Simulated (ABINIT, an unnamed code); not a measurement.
# Quasiparticle gap of KF (Carobbiite) in ABINIT, part 3 of 3

How does a plane-wave GW calculation on KF (Carobbiite) run from the first input to the gap?

ABINIT 10.8.3.22 (patched build); LDA and many-body steps on it, plane waves. Known limits of the many-body steps: not at the basis limit; coarse k mesh.

So far. Step 4 (Empty states on the mesh, 4×4×4 mesh, 102 bands): On this mesh the gap is 5.822 eV. Step 5 (Screening, 4×4×4 mesh, 94 bands, screening to 176.9 eV): Local fields lower ε∞ by 10 %. On a Γ-centred mesh this coarse the value itself is usually too large, while a short band sum pulls it down.

**6. Self-energy, 4×4×4 mesh, 94 bands, screening to 176.9 eV**

The self-energy is evaluated for the states that the input lists, and the levels follow from it, in one-shot runs by the linearised quasiparticle equation.

This step: G0W0 on LDA, plane waves, norm-conserving pseudopotentials.

Contents of run.abi:

```
acell 3*1.0 Angstrom
rprim 
  -0.000000000000 2.671850000000 2.671850000000
  2.671850000000 -0.000000000000 2.671850000000
  2.671850000000 2.671850000000 0.000000000000
ntypat 2
znucl 19 9
natom 2
typat 1 2
xred 
  0.000000000000 0.000000000000 0.000000000000
  0.500000000000 0.500000000000 0.500000000000
pp_dirpath "pseudos"
pseudos "K.upf, F.upf"
ecut 36
ngkpt 4 4 4
nshiftk 1
shiftk 0 0 0
kptopt 1
chksymbreak 0
istwfk *1
occopt 1
irdwfk 1
optdriver 4
nband 94
gwcalctyp 0
ecutsigx 36
symsigma 1
nkptgw 1
kptgw 
  0.0000000000 0.0000000000 0.0000000000
bdgw 
  6 12
ecuteps 6.5
irdscr 1
ppmodel 1
indata_prefix "in"
outdata_prefix "out"
tmpdata_prefix "tmp"
```

Run with:

```console
$ abinit run.abi > log
```

Numbers of over 12 decimals in the logs are rounded to 6 here.

The log of the run:

```text
.Version 10.8.3.22 of ABINIT. v10.8.2 released Aug 2026.

 Symmetries : space group Fm -3 m (#225); Bravais cF (face-center cubic)
[... echo of the input left out ...]
== DATASET  1 ==================================================================
-   mpi_nproc: 1, omp_nthreads: -1 (-1 if OMP is not activated)

--- !DatasetInfo
iteration_state: {dtset: 1, }
dimensions: {natom: 2, nkpt: 8, mband: 94, nsppol: 1, nspinor: 1, nspden: 1, mpw: 2685, }
cutoff_energies: {ecut:  36.0, pawecutdg:  -1.0, }
electrons: {nelect:   1.60000000E+01, charge:   0.00000000E+00, occopt:   1.00000000E+00, tsmear:   1.00000000E-02, }

 SIGMA: Calculation of the GW corrections

 Based on a program developped by R.W. Godby, V. Olevano, G. Onida, and L. Reining.
 Incorporated in ABINIT by V. Olevano, G.-M. Rignanese, and M. Torrent.
.Using double precision arithmetic ; gwpc =  8

[... cell and pseudopotentials left out ...]
--------------------------------------------------------------------------------

 ==== K-mesh for the wavefunctions ====
 Number of points in the irreducible wedge :     8
[... list of points left out ...]
 Together with 48 symmetry operations and time-reversal symmetry
 yields    64 points in the full Brillouin Zone.

 ==== Q-mesh for screening function ====
 Number of points in the irreducible wedge :     8
[... list of points left out ...]
 Together with 48 symmetry operations and time-reversal symmetry
 yields    64 points in the full Brillouin Zone.

 vcoul_init : cutoff-mode = AUXILIARY_FUNCTION
 q-points for optical limit:   1
     1)      0.000010    0.000020    0.000030
 setmesh: FFT mesh size selected  =    40x   40x   40
          total number of points  =        64000

 Number of electrons calculated from density =   16.0000; Expected =   16.0000
 average of density, n =  0.062152
 r_s =    1.5661
 omega_plasma =   24.0483 [eV]

 === KS Band Gaps ===
  >>>> For spin  1
   Minimum direct gap =   5.8215 [eV], located at k-point      :   0.0000  0.0000  0.0000
   Fundamental gap    =   5.8215 [eV], Top of valence bands at :   0.0000  0.0000  0.0000
                                       Bottom of conduction at :   0.0000  0.0000  0.0000
 SIGMA fundamental parameters:
 PLASMON POLE MODEL  1
 number of plane-waves for SigmaX                 2685
 number of plane-waves for SigmaC and W            181
 number of plane-waves for wavefunctions          2685
 number of bands                                    94
 number of independent spin polarizations            1
 number of spinorial components                      1
 number of k-points in IBZ                           8
 number of q-points in IBZ                           8
 number of symmetry operations                      48
 number of k-points in BZ                           64
 number of q-points in BZ                           64
 number of frequencies for dSigma/dE                 9
 frequency step for dSigma/dE [eV]                0.25
 number of omega for Sigma on real axis              0
 max omega for Sigma on real axis  [eV]           0.00
 zcut for avoiding poles [eV]                     0.10

 EPSILON^-1 parameters (SCR file):
 dimension of the eps^-1 matrix on file            181
 dimension of the eps^-1 matrix used               181
 number of plane-waves for wavefunctions          2685
 number of bands                                    94
 number of q-points in IBZ                           8
 number of frequencies                               2
 number of real frequencies                          1
 number of imag frequencies                          1

 matrix elements of self-energy operator (all in [eV])

 Perturbative Calculation

--- !SelfEnergy_ee
iteration_state: {dtset: 1, }
kpoint     : [   0.000,    0.000,    0.000, ]
spin       : 1
KS_gap     :    5.821
QP_gap     :    9.814
Delta_QP_KS:    3.992
data: !SigmaeeData |
     Band     E0 <VxcDFT>   SigX SigC(E0)      Z dSigC/dE  Sig(E)    E-E0       E
        6  -0.305 -21.597 -29.368   4.874   0.803  -0.246 -23.923  -2.326  -2.631
        7  -0.305 -21.597 -29.368   4.874   0.803  -0.246 -23.923  -2.326  -2.631
        8  -0.305 -21.597 -29.368   4.874   0.803  -0.246 -23.923  -2.326  -2.631
        9   5.516  -8.806  -4.130  -2.813   0.894  -0.118  -7.140   1.666   7.182
       10  10.239 -11.047  -4.836  -3.085   0.889  -0.125  -8.269   2.777  13.016
       11  10.239 -11.047  -4.836  -3.085   0.889  -0.125  -8.269   2.777  13.016
       12  10.239 -11.047  -4.836  -3.085   0.889  -0.125  -8.269   2.777  13.016

== END DATASET(S) ==============================================================
================================================================================

 -outvars: echo values of variables after computation  --------
           etotal      0.0000000000E+00
            nband          94
             nkpt           8
          spgroup         225
 [... the other variables as echoed above ...]

 Calculation completed.
```

This step gave:

```
G0W0 gap on the points computed              : 9.813 eV
starting gap on the mesh                     : 5.822 eV
k of the valence top                         : 0, 0, 0
k of the conduction bottom                   : 0, 0, 0
Z at the valence top                         : 0.803
Z at the conduction bottom                   : 0.894
least direct G0W0 gap on the computed points : 9.813 eV
```

The gap on the mesh goes from 5.82 eV to 9.81 eV, a correction of +3.99 eV.

Limits: finite bands, cutoff and mesh; coarse k mesh. v1 is the top filled band, c1 the lowest empty one. The levels before and after the correction (eV, zero at the valence-band top of each column):

```
           conduction bottom  valence top
Kohn-Sham               5.82         0.00
     G0W0               9.81         0.00
```

```
             level  energy (eV)
Kohn-Sham  Γ v3-v1        0.000
Kohn-Sham     Γ c1        5.822
Kohn-Sham  Γ c2-c4       10.544
     G0W0  Γ v3-v1        0.000
     G0W0     Γ c1        9.813
     G0W0  Γ c2-c4       15.647
```

**8. What came out**

```json
{
  "LDA gap": "5.82 eV, direct",
  "G0W0 gap on the mesh": "9.81 eV",
  "GW settings": "4×4×4 mesh, 94 bands, screening to 176.9 eV, Godby-Needs plasmon pole",
  "known limits": "not at the basis limit; coarse k mesh"
}
```

In words: G0W0 moves the gap on the mesh from 5.82 eV to 9.81 eV (+3.99 eV), with Z of 0.80 and 0.89 at the edges. Local fields lower the RPA ε∞ on this mesh from 2.17 to 1.96; a Γ-centred mesh this coarse tends to raise both, most where the direct gap is narrow, while a short band sum lowers them. Only 1 of the mesh's irreducible points was corrected, so a valley elsewhere could overtake. Bands and cutoff are finite, so the gap is not at the basis limit. The miss can reach some tenths of an eV and take either sign; the mesh is an error of its own. In the G0W0 run levels were corrected at 1 k point alone, so a gap called «on the mesh» is the least over those, and an edge elsewhere would be missed. The 4×4×4 mesh is coarse for this cell, which bears on the long-range parts of exchange and screening.

[Paths, hosts, dates, memory and timing lines, banners, echoed tables and standing remarks are left out of the program output.]

[Logs are printed without paths, hosts, clocks, repeated set-up lines and the standing remarks that a program may print on its own settings, such as how far it seeks lower states.]

[Runs of the session that timed out or met a known fault of the program may be left out.]

[Hosts, paths, dates, database ids (printed as entryN), source tags and the programs' standing remarks are cut or masked in the printed files.]

[G0W0 gaps are taken among the corrected bands and points alone; a level outside them can change the order at an edge.]

[Where the unnamed code stands beside ABINIT at settings called matched, ABINIT's density can come from a denser mesh and the files from another edition; pairs whose starting gaps differed by over 0.03 eV were left out, so agreement reads better than it is.]
